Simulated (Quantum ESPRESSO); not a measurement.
Computed results, one entry a study.

HgS (Cinnabar): zone-centre phonons. It takes space group P3_221 (No. 154, trigonal). The conventional cell has a = 4.047 Å, b = 4.047 Å, c = 9.300 Å, α = 90.00°, β = 90.00°, γ = 120.00°. Nearest to Hg lie 4 S at 2.39 to 2.94 Å. S has 4 Hg at 2.39 to 2.94 Å nearest. Farther neighbours and most contacts between anions are not listed. The calculation used DFT LDA, scalar-relativistic, plane waves, GBRV ultrasoft pseudopotentials in Quantum ESPRESSO 7.5, with cutoff 40 Ry, 6×6×2 k-mesh, fixed occupations, response threshold 1.00e-18, field response on, q point (0, 0, 0) in one of its runs. The space group after relaxation is P3_221 and the volume per atom is 22.0 Å³. The gap on the k-mesh is 1.08 eV. The highest optical zone-centre mode (no LO-TO term) is 329.7 cm⁻¹ and the lowest optical zone-centre mode is 33.2 cm⁻¹. The highest mode moved by the LO-TO term (probably not converged in the k mesh) is 344.7 cm⁻¹. The mean high-frequency dielectric constant (probably not converged in the k mesh) is 10.8, the largest Born charge in size (third of the trace) (probably not converged in the k mesh) is 2.26 e and the mean static dielectric constant (probably not converged in the k mesh) is 25.1. The imaginary optical modes at the zone centre (no q mesh in this session) are none. At the LDA level the optical modes of HgS (Cinnabar) at the zone centre (no LO-TO term) run from 33 to 330 cm⁻¹. Along the directions run, the highest mode that the macroscopic field moves lies at 345 cm⁻¹. The field response is not converged in its k mesh. ε∞, the Born charges and what follows from them are probably not converged in the k mesh. These are harmonic frequencies at zero temperature: anharmonic shifts and linewidths and thermal expansion are left out. Spin-orbit coupling is left out, which can matter for the heavy elements here.

Measured cost of this study's runs, whether or not they are used above (LDA, HgS, 6 atoms, k-mesh 6×6×2), on shared hosts:

| program | run | cutoff | hardware | runs | wall time |
| --- | --- | --- | --- | --- | --- |
| Quantum ESPRESSO's pw.x | SCF | 40 Ry | 4 MPI ranks of Arm Neoverse V1 | 2 | 15 to 22 s each |
| Quantum ESPRESSO's pw.x | cell relaxation | 48 Ry | 4 MPI ranks of Arm Neoverse V1 | 1 | 8.9 min |
| Quantum ESPRESSO's ph.x | phonons by linear response | 40 Ry | 4 MPI ranks of Arm Neoverse V1 | 1 | 22 min |
| Quantum ESPRESSO's dynmat.x | zone-centre modes, IR and Raman | 40 Ry | 1 thread of Arm Neoverse V1 | 5 | 0.46 to 0.47 s each |
| Quantum ESPRESSO's dynmat.x | zone-centre modes, IR and Raman (altered settings) | 40 Ry | 1 thread of Arm Neoverse V1 | 1 | 0.46 s |

Each time is that of one step. Some steps read the files of earlier runs, which need not all be listed here.

[Hosts, paths, dates, database ids (printed as entryN), source tags and the programs' standing remarks are cut or masked in the printed files.]
